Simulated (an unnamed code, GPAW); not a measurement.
# Optical response of a layer of Ba2SrP2 (model structure)

Wanted: the polarisability per area and the absorbance of a Ba2SrP2 (model structure) sheet. The cell was made here by substitution or stacking, whether or not such a phase is known. The cell is first relaxed with the unnamed code.

Calculated with GPAW 26.7.0; DFT, LDA, plane-wave PAW (GPAW data sets), scalar-relativistic, RPA, optical limit.

### Step 1. The starting structure

The cell holds 5 atoms: 2 Ba, 1 Sr and 2 P. Its edges and angles: a = 4.263 Å, b = 4.263 Å, c = 36.834 Å, α = 90.0°, β = 90.0°, γ = 120.0°. All N replaced by P in a single layer of Ba2SrN2. Vacuum lies along c. The height across the vacuum is the one that the program set for its solve, not the one typed.

Coordinates:

```cif
data_structure
_symmetry_space_group_name_H-M 'P 1'
_symmetry_Int_Tables_number 1
_cell_length_a 4.2626
_cell_length_b 4.2626
_cell_length_c 36.8344
_cell_angle_alpha 90.000
_cell_angle_beta 90.000
_cell_angle_gamma 120.000
_cell_volume 579.62
loop_
_atom_site_label
_atom_site_type_symbol
_atom_site_fract_x
_atom_site_fract_y
_atom_site_fract_z
_atom_site_occupancy
Ba1 Ba 0.00000 0.00000 0.21030 1
Ba2 Ba 0.33333 0.66667 0.38723 1
Sr3 Sr 0.66667 0.33333 0.29876 1
P4 P 0.00000 0.00000 0.34874 1
P5 P 0.33333 0.66667 0.24878 1
```

### Step 2. Relaxation

Spectra hang on bond lengths, so the cell is first brought to its minimum.

This step: DFT, LDA, plane-wave PAW, default files, scalar-relativistic, relaxation (unnamed code).

Input file input.yaml:

```yaml
crystal:
  lattice:
    - [4.26264815, 0.0, 0.0]
    - [-2.13132408, 3.69156159, 0.0]
    - [0.0, 0.0, 22.00948249]
  atoms:
    - { symbol: Ba, position: [0.0, 0.0, 0.35194578] }
    - { symbol: Ba, position: [0.33333333, 0.66666667, 0.64805422] }
    - { symbol: Sr, position: [0.66666667, 0.33333333, 0.5] }
    - { symbol: P, position: [0.0, 0.0, 0.58364495] }
    - { symbol: P, position: [0.33333333, 0.66666667, 0.41635505] }
  periodic: [true, true, false]
kpoints:
  mp_grid: { grid: [6, 6, 1] }
scf:
  occupations: { method: fermi_dirac, width: 0.05 }
hamiltonian:
  xc: lda
output:
  forces: true
  stress: true
  write_density: true
  write_potential: true
  elf: true
  volumetric_format: npy
relax:
  f_tol: 0.02
  max_steps: 50
  cell: {}
```

The run is started by

```console
$ dft run input.yaml --threads 1 --pin off --max-ram 4096MiB --backend cpu --events-out ev --progress --plain --runs-dir out
```

Numbers of over 12 decimals in the logs are rounded to 6 here.

The log of the run:

```text
Warning: crystal.periodic: the lattice vector that does not repeat stood 0.000° off the slab's normal, 22.009 Å along it as the deck builds it. The run solves the slab on a vector along the normal, 36.834 Å long, with every atom where it was (on the deck's vector they left 15.49 Å outside them, and the widest stretch free of ions among them is 1.84 Å). A fractional position that the run reports is one of the run's ce [...]
crystal.periodic: the lattice vector that does not repeat stood 0.000° off the slab's normal, 22.009 Å along it as the deck builds it. The run solves the slab on a vector along the normal, 36.834 Å long, with every atom where it was (on the deck's vector they left 15.49 Å outside them, and the widest stretch free of ions among them is 1.84 Å). A fractional position that the run reports is one of the run's cell, which [...]
Engine: dft, aarch64-unknown-linux-gnu
Pseudopotentials: kind: paw
Pseudopotential: Ba, paw, valence charge 10, recommended cutoff 420 eV (normal), Ba.paw
Pseudopotential: Sr, paw, valence charge 10, recommended cutoff 420 eV (normal), Sr.paw
Pseudopotential: P, paw, valence charge 5, recommended cutoff 420 eV (normal), P.paw
Functional definition: SPW92
  exchange = slater_x
  correlation = pw_c
Crystal: 5 atoms, lattice volume = 579.620 Å³
Basis set: ecut = 420 eV, 11289 PW (Γ)
Bands: 25, of which v1, the nominal top of the filled ones, is band 20 counted from 1 (19 counted from 0)
Symmetry: 12 space group operations
Space group: P-3m1 (ITA 164), of the structure as read, at distance tolerance 8.3e-5 Å
k-points: 7 of 36
Non-local potential: Ba, projectors of the file, l = 0: 3, l = 1: 2, l = 2: 2, l = 3: 2
Non-local potential: Sr, projectors of the file, l = 0: 3, l = 1: 2, l = 2: 2
Non-local potential: P, projectors of the file, l = 0: 2, l = 1: 2, l = 2: 2
PAW form: soft (Blöchl's): semilocal exchange-correlation on the pseudo side does not see the compensation charge
PAW frozen core: Ba, regenerated for the run's functional, and the local potential with it (the file was generated under x = pbe(κ = 0.804, μ = 0.219515), c = pbe(β = 0.066725))
PAW frozen core: Sr, regenerated for the run's functional, and the local potential with it (the file was generated under x = pbe(κ = 0.804, μ = 0.219515), c = pbe(β = 0.066725))
PAW frozen core: P, regenerated for the run's functional, and the local potential with it (the file was generated under x = pbe(κ = 0.804, μ = 0.219515), c = pbe(β = 0.066725))
PAW one-centre angular grid: Ba, 194 points (default); XC on 64 Gauss nodes
PAW one-centre angular grid: Sr, 110 points (default); XC on 64 Gauss nodes
PAW one-centre angular grid: P, 110 points (default); XC on 64 Gauss nodes
Initial density: superposition of atomic densities (neutral atoms: chi_scale 0, normalization atom), corrected by the library's trained network
Initial wavefunctions: pseudopotential atomic-orbital guess
Functional: x = slater, c = lda
SCF iter   1: F=—  HF=-16459.484900 eV  |F-HF|=—  |Δ(HF+E_count)|=         —  Δρ=3.15e-3  dr2=3.77e-1  ethr=1.77e-3  ⟨swp⟩=17.3  Hψ=1654  notcnv=0
preconditioner: auto → LDOS  [insulator: Δε(μ)=0.164 eV  Ē_g=10.161 eV  σ=0.050 eV  W_gap=0.54  n_scr=50 (ndim 8)  ℏωp=9.0 eV  f_vac=0.677  D(μ)=0.99/eV (n_scr^D=6)  ε∞_Penn≈1.8  β→1.0]
SCF iter   2: F=—  HF=-16459.582953 eV  |F-HF|=—  |Δ(HF+E_count)|=   9.81e-2  Δρ=3.72e-3  dr2=1.15e0  ethr=9.44e-4  ⟨swp⟩=4.9  Hψ=431  notcnv=0  defer=2  recentre
preconditioner: auto → Resta (q_TF=auto, 1.747 Å⁻¹)  ε∞=1.8  [insulator: Δε(μ)=0.524 eV  Ē_g=10.380 eV  σ=0.050 eV  W_gap=0.98  n_scr=50 (ndim 8)  ℏωp=9.0 eV  f_vac=0.694  D(μ)=0.03/eV (n_scr^D=0)  ε∞_Penn≈1.8  vacuum switching on, ρ_ref=7.8e-3 e/Å³  β→0.5]
SCF iter   3: F=—  HF=-16459.444926 eV  |F-HF|=—  |Δ(HF+E_count)|=   1.38e-1  Δρ=1.12e-3  dr2=2.86e-2  ethr=9.44e-4  ⟨swp⟩=4.1  Hψ=312  notcnv=0  defer=2
SCF iter   4: F=—  HF=-16459.443909 eV  |F-HF|=—  |Δ(HF+E_count)|=   1.02e-3  Δρ=2.58e-4  dr2=3.55e-3  ethr=7.15e-5  ⟨swp⟩=3.0  Hψ=296  notcnv=0  defer=2
SCF iter   5: F=—  HF=-16459.443632 eV  |F-HF|=—  |Δ(HF+E_count)|=   2.76e-4  Δρ=1.07e-4  dr2=3.09e-4  ethr=8.88e-6  ⟨swp⟩=2.3  Hψ=295  notcnv=0  defer=2
SCF iter   6: F=—  HF=-16459.443616 eV  |F-HF|=—  |Δ(HF+E_count)|=   1.67e-5  Δρ=3.47e-5  dr2=1.19e-5  ethr=7.73e-7  ⟨swp⟩=2.4  Hψ=279  notcnv=0  defer=2
SCF iter   7: F=—  HF=-16459.443301 eV  |F-HF|=—  |Δ(HF+E_count)|=   3.15e-4  Δρ=1.49e-5  dr2=2.02e-6  ethr=2.96e-8  ⟨swp⟩=3.0  Hψ=348  notcnv=0  defer=2
SCF iter   8: F=-16459.443301 eV  HF=-16459.443301 eV  |F-HF|=4.46e-8  |Δ(HF+E_count)|=   7.22e-7  Δρ=2.73e-6  dr2=5.22e-8  ethr=2.50e-10  ⟨swp⟩=12.7  Hψ=1920  notcnv=0
SCF 1 converged in 8 iterations: F = -16459.443301 eV  dr2 = 5.22e-8
  greatest PAW one-centre occupation: 0.987 electrons in one spin orbital (limit 2), on the Sr atom at site 2 (counted from 0), in its partial waves of l = 0
relax step   1: F+E_penalty+E_count = -16459.44330130 eV  Δ(F+E_penalty+E_count) = +0.000e0 eV  max|allowed force component| = 9.509e-1 eV/Å  Δτ_max = 0.0000 Å  P = +6.063 N/m  Ω = 579.620 Å³  fix = [c, alpha, beta]  reactions: c +0.000 N/m  (8 SCF iters, dr2 threshold 1.00e-7 eV, accepted)
Crystal: 5 atoms, lattice volume = 604.531 Å³
Basis set: ecut = 420 eV, 11913 PW (Γ)
Initial density: handed on by an earlier stage of this run
Initial wavefunctions: those handed on with the density
SCF iter   1: F=—  HF=-16459.875005 eV  |F-HF|=—  |Δ(HF+E_count)|=         —  Δρ=7.21e-3  dr2=3.48e0  ethr=3.10e-3  ⟨swp⟩=11.3  Hψ=1207  notcnv=0
preconditioner: auto → LDOS  [metal: Δε(μ)=0.057 eV  Ē_g=8.231 eV  σ=0.050 eV  W_gap=0.28  n_scr=50 (ndim 8)  ℏωp=8.0 eV  f_vac=0.670  D(μ)=6.83/eV (n_scr^D=16)  β→1.0]
SCF iter   2: F=—  HF=-16459.666840 eV  |F-HF|=—  |Δ(HF+E_count)|=   2.08e-1  Δρ=2.69e-3  dr2=1.08e-1  ethr=3.10e-3  ⟨swp⟩=4.4  Hψ=386  notcnv=0
SCF iter   3: F=—  HF=-16459.672966 eV  |F-HF|=—  |Δ(HF+E_count)|=   6.13e-3  Δρ=2.06e-3  dr2=1.61e-1  ethr=2.70e-4  ⟨swp⟩=4.1  Hψ=457  notcnv=0
SCF iter   4: F=—  HF=-16459.651093 eV  |F-HF|=—  |Δ(HF+E_count)|=   2.19e-2  Δρ=8.09e-4  dr2=5.92e-2  ethr=2.70e-4  ⟨swp⟩=4.0  Hψ=361  notcnv=0
SCF iter   5: F=—  HF=-16459.645648 eV  |F-HF|=—  |Δ(HF+E_count)|=   5.44e-3  Δρ=2.34e-4  dr2=4.94e-3  ethr=1.48e-4  ⟨swp⟩=2.1  Hψ=221  notcnv=0
SCF iter   6: F=—  HF=-16459.645484 eV  |F-HF|=—  |Δ(HF+E_count)|=   1.65e-4  Δρ=4.41e-5  dr2=1.66e-4  ethr=1.23e-5  ⟨swp⟩=2.6  Hψ=267  notcnv=0
SCF iter   7: F=—  HF=-16459.645142 eV  |F-HF|=—  |Δ(HF+E_count)|=   3.42e-4  Δρ=1.72e-5  dr2=2.74e-5  ethr=4.15e-7  ⟨swp⟩=2.9  Hψ=263  notcnv=0
[...]
relax step   4: F+E_penalty+E_count = -16459.76651254 eV  Δ(F+E_penalty+E_count) = -1.575e-2 eV  max|allowed force component| = 2.417e-1 eV/Å  Δτ_max = 0.0994 Å  P = +0.213 N/m  Ω = 646.835 Å³  energy of the carried Pulay correction = -1.355e-3 eV  fix = [c, alpha, beta]  reactions: c +0.000 N/m  (9 SCF iters, dr2 threshold 5.00e-7 eV, accepted)
[...]
relax step   5: F+E_penalty+E_count = -16459.78732198 eV  Δ(F+E_penalty+E_count) = -2.081e-2 eV  max|allowed force component| = 2.152e-2 eV/Å  Δτ_max = 0.0834 Å  P = +0.065 N/m  Ω = 655.959 Å³  energy of the carried Pulay correction = -1.528e-3 eV  fix = [c, alpha, beta]  reactions: c +0.000 N/m  (8 SCF iters, dr2 threshold 5.00e-7 eV, accepted)
[...]
relax step   6: F+E_penalty+E_count = -16459.78752338 eV  Δ(F+E_penalty+E_count) = -2.014e-4 eV  max|allowed force component| = 1.795e-3 eV/Å  Δτ_max = 0.0096 Å  P = +0.014 N/m  Ω = 657.782 Å³  energy of the carried Pulay correction = -1.562e-3 eV  fix = [c, alpha, beta]  reactions: c +0.000 N/m  (7 SCF iters, dr2 threshold 2.90e-8 eV, accepted)
[...]
relax step   7: F+E_penalty+E_count = -16459.79155339 eV  Δ(F+E_penalty+E_count) = -4.030e-3 eV  max|allowed force component| = 1.668e-3 eV/Å  Δτ_max = 0.0000 Å  P = +0.062 N/m  Ω = 657.782 Å³  fix = [c, alpha, beta]  reactions: c +0.000 N/m  stress off target by 6.23e-2 N/m on what of the cell is left free  SCF on the basis re-selected at this cell (its energy is not comparable with the rows above)  (7 SCF iters)
[...]
relax step   8: F+E_penalty+E_count = -16459.79162665 eV  Δ(F+E_penalty+E_count) = -7.326e-5 eV  max|allowed force component| = 1.209e-3 eV/Å  Δτ_max = 0.0066 Å  P = +0.005 N/m  Ω = 659.695 Å³  energy of the carried Pulay correction = -3.371e-5 eV  fix = [c, alpha, beta]  reactions: c +0.000 N/m  (7 SCF iters, dr2 threshold 3.56e-9 eV, accepted)
iter 1 solved again at ethr=8.41e-6 eV; its pass at ethr=3.10e-3 eV (dr2=3.36e-3 eV) is discarded
SCF iter   1: F=—  HF=-16459.791610 eV  |F-HF|=—  |Δ(HF+E_count)|=         —  Δρ=3.78e-6  dr2=1.22e-7  ethr=8.41e-6  ⟨swp⟩=4.0  Hψ=1985  notcnv=0
eigensolver tolerance schedule: the retry pair's looser diagonalisation over-reported the residual by 27477.00 of it (diagonalisation noise at an unbounded share of the residual, at the tolerance the schedule requests for it); recorded, not acted on — ethr = c·dr2/N_el stays at c = 1.0e-1
preconditioner: auto → LDOS  [insulator: Δε(μ)=0.287 eV  Ē_g=8.571 eV  σ=0.050 eV  W_gap=0.74  n_scr=62 (ndim 8)  ℏωp=7.7 eV  f_vac=0.697  D(μ)=0.50/eV (n_scr^D=4)  ε∞_Penn≈1.8  β→1.0]
SCF iter   2: F=—  HF=-16459.791659 eV  |F-HF|=—  |Δ(HF+E_count)|=   4.88e-5  Δρ=4.13e-6  dr2=2.44e-7  ethr=3.06e-10  ⟨swp⟩=5.6  Hψ=700  notcnv=0
SCF iter   3: F=—  HF=-16459.791659 eV  |F-HF|=—  |Δ(HF+E_count)|=   6.64e-8  Δρ=2.01e-6  dr2=3.35e-8  ethr=3.06e-10  ⟨swp⟩=2.0  Hψ=313  notcnv=0
SCF iter   4: F=—  HF=-16459.791659 eV  |F-HF|=—  |Δ(HF+E_count)|=   9.92e-8  Δρ=1.33e-6  dr2=1.89e-8  ethr=8.38e-11  ⟨swp⟩=1.9  Hψ=204  notcnv=0
SCF iter   5: F=—  HF=-16459.791659 eV  |F-HF|=—  |Δ(HF+E_count)|=   7.06e-8  Δρ=9.01e-7  dr2=7.75e-9  ethr=4.73e-11  ⟨swp⟩=1.9  Hψ=236  notcnv=0
SCF iter   6: F=—  HF=-16459.791659 eV  |F-HF|=—  |Δ(HF+E_count)|=   1.58e-8  Δρ=1.83e-7  dr2=4.33e-10  ethr=1.94e-11  ⟨swp⟩=3.0  Hψ=342  notcnv=0
SCF iter   7: F=—  HF=-16459.791659 eV  |F-HF|=—  |Δ(HF+E_count)|=  1.56e-10  Δρ=7.10e-8  dr2=4.85e-11  ethr=1.08e-12  ⟨swp⟩=3.1  Hψ=334  notcnv=0
SCF iter   8: F=-16459.791659 eV  HF=-16459.791659 eV  |F-HF|=2.18e-11  |Δ(HF+E_count)|=  5.46e-11  Δρ=1.41e-8  dr2=2.31e-12  ethr=1.00e-12  ⟨swp⟩=13.3  Hψ=1279  notcnv=0
SCF 9 converged in 8 iterations: F = -16459.791659 eV  dr2 = 2.31e-12
relax step   9: F+E_penalty+E_count = -16459.79165873 eV  Δ(F+E_penalty+E_count) = -3.208e-5 eV  max|allowed force component| = 1.218e-3 eV/Å  Δτ_max = 0.0000 Å  P = +0.005 N/m  Ω = 659.695 Å³  fix = [c, alpha, beta]  reactions: c +0.000 N/m  stress off target by 5.29e-3 N/m on what of the cell is left free  SCF on the basis re-selected at this cell (its energy is not comparable with the rows above)  (8 SCF iters)
basis re-selected at this cell: Δ(F+E_penalty+E_count) = -3.208e-5 eV, ΔP = +0.000 N/m vs the last step (what re-selecting the basis moved, of the pressure what is left beyond the Pulay correction that the steps carried, after the strain that the cell walked since its last selection, with what the two solves' SCF thresholds leave and, on support functions, any second-order correction that the steps lacked; it is no m [...]
WARN: The output density's exchange-correlation potential varies sharply where the density is thin. Do not read a vacuum level from v_tot or v_xc, or from such a field of the output density. On a cell that repeats whose density bears no net charge and no dipole along the vacuum's axis use v_es (v_loc + v_h of the components); under efield.dipole_correction with no amplitude use v_es + v_field, which holds any externa [...]
SCF converged after 8 iterations
Free energy (F): -16459.791659 eV
Harris-Foulkes:  -16459.791659 eV  (|F-HF|=2.18e-11)
Internal energy: -16459.785667 eV  (E = F + TS)
E sigma→0 (E₀):  -16459.788663 eV
Entropy (-TS):   -0.005992 eV (-1.198 meV/atom)
Fermi energy:    -1.857260 eV
--- Per-component energies (eV) ---
  E_band       = -540.051751
  E_kinetic    = 725.315827
  E_local      = -52761.580839  (includes V_loc(G=0)·N_el)
  E_nonlocal   = 398.376521
  E_hartree    = 25895.599958
  E_xc         = -627.960768
  E_vxc        = -555.666390  (∫ρ·V_xc dr)
  E_paw        = -13793.113371  (= ΣΔE_a)
  E_vpaw       = -137.696997  (= ΣTr[D̂ρ^β])
  E_aug_tail   = -0.000000  (compensation charges beyond the density's cutoff)
  E_ewald      = 23702.483136
  E_core_change = 1.093870  (= ΣΔE_core)
  E_smearing   = -0.005992  (= −TS)
  E_closure    = 0.000000  (closes the sum)
  Σ components = -16459.791659   (vs F -16459.791659, Δ=0.00e0)
--- Forces (eV/Å), atoms counted from 1 ---
  atom   1  Ba    -0.00000000    -0.00000000     0.00045365
  atom   2  Ba     0.00000000     0.00000000    -0.00045365
  atom   3  Sr     0.00000000     0.00000000     0.00000000
  atom   4  P      0.00000000     0.00000000     0.00121827
  atom   5  P     -0.00000000     0.00000000    -0.00121827
  max |Σ_I F_I| component: 2.89e-18 eV/Å
--- 2D stress c σ (N/m, compression-positive) ---
        0.005287       0.000000       0.000000
       -0.000000       0.005287      -0.000000
        0.000000      -0.000000       0.000000
  P = ½ c Tr σ = 0.0053 N/m
--- Band table (eV; the first three rows and the last of 7) ---
  k-point 0: bands = [... 16 lower, -2.6498, -2.6498, -2.2126, -2.2126, -1.8032, -1.5391, 0.0020, 0.1229, ... 1 higher]
  k-point 1: bands = [... 16 lower, -2.7787, -2.5421, -2.2808, -2.1696, -1.4119, -1.3479, 0.3047, 0.3342, ... 1 higher]
  k-point 2: bands = [... 16 lower, -2.7370, -2.3711, -2.1268, -2.1257, -0.9227, -0.8836, -0.1918, 0.4082, ... 1 higher]
  k-point 6: bands = [... 16 lower, -2.6570, -2.4847, -2.2319, -2.2319, -0.2677, -0.1983, 0.0851, 0.0851, ... 1 higher]
  the weakly bound empty levels are not read free of the cell's end (no_gap_told)
--- Relaxed structure (7 steps of the walk, 7 accepted, 2 SCFs on fresh bases) ---
  F+E_penalty+E_count = -16459.79165873 eV   max|allowed force component| = 1.218e-3 eV/Å   (the final SCF, on the basis selected at the relaxed cell)
  cell:  # Å, volume = 659.6952 Å³
    - [4.547572, 3.0797077644405593e-9, 0]
    - [-2.273786, 3.938313, 0]
    - [0, 0, 36.834387]
  atoms:
    - { symbol: Ba, position: [6.6919997951936e-19, -1.0767630318922906e-17, 0.212109] }
    - { symbol: Ba, position: [0.333333, 0.666667, 0.385417] }
    - { symbol: Sr, position: [0.666667, 0.333333, 0.298763] }
    - { symbol: P, position: [-4.871318227184499e-19, -1.1345796219363638e-17, 0.347423] }
    - { symbol: P, position: [0.333333, 0.666667, 0.250102] }
```

The job ended after 1.7 min (1 thread of Arm Neoverse V1, shared host; peak memory 0.63 GiB).

With the open boundary the program solves in a cell lengthened to 36.8 Å along the normal; volumes below are of that cell.

Relaxation path:

```csv
step,energy less that of the first step (eV),largest force component (eV/Å),volume (Å³)
1,0.0000,0.9509,579.62
2,-0.2018,0.5277,604.53
3,-0.3075,0.2218,625.53
4,-0.3232,0.2417,646.83
5,-0.3440,0.0215,655.96
6,-0.3442,0.0018,657.78
7*,-0.3483,0.0017,657.78
8,-0.3483,0.0012,659.70
9*,-0.3484,0.0012,659.70
```

Relaxation steps marked * repeat the geometry before them on a plane-wave basis chosen anew for their cell, so energy and pressure can jump there.

Forces are held to the 12 operations that the run works with; a distortion that breaks them can't arise in this run.

```csv
cell as run,before,after,change
a (Å),4.263,4.548,+6.7 %
b (Å),4.263,4.548,+6.7 %
```

The atoms that moved most (Å, along periodic axes as changes of fractional coordinates times the final cell, across vacuum about the mean position):

```csv
atom,dx,dy,dz,length
Ba1,0.000,0.000,0.067,0.067
Ba2,0.000,0.000,-0.067,0.067
P5,0.000,0.000,0.049,0.049
P4,0.000,0.000,-0.049,0.049
```

Final coordinates:

```cif
data_structure
_symmetry_space_group_name_H-M 'P 1'
_symmetry_Int_Tables_number 1
_cell_length_a 4.5476
_cell_length_b 4.5476
_cell_length_c 36.8344
_cell_angle_alpha 90.000
_cell_angle_beta 90.000
_cell_angle_gamma 120.000
_cell_volume 659.70
loop_
_atom_site_label
_atom_site_type_symbol
_atom_site_fract_x
_atom_site_fract_y
_atom_site_fract_z
_atom_site_occupancy
Ba1 Ba 0.00000 0.00000 0.21211 1
Ba2 Ba 0.33333 0.66667 0.38542 1
Sr3 Sr 0.66667 0.33333 0.29876 1
P4 P 0.00000 0.00000 0.34742 1
P5 P 0.33333 0.66667 0.25010 1
```

The relaxation ends with a largest force component of 0.0012 eV/Å.

[end of part 1 of 2]

[Machine, clock and banner lines and Python warnings are left out of the logs.]

[Logs are printed without paths, hosts, clocks, repeated set-up lines and the standing remarks that a program may print on its own settings, such as how far it seeks lower states.]

[Hosts, paths, dates, database ids (printed as entryN), source tags and the programs' standing remarks are cut or masked in the printed files.]
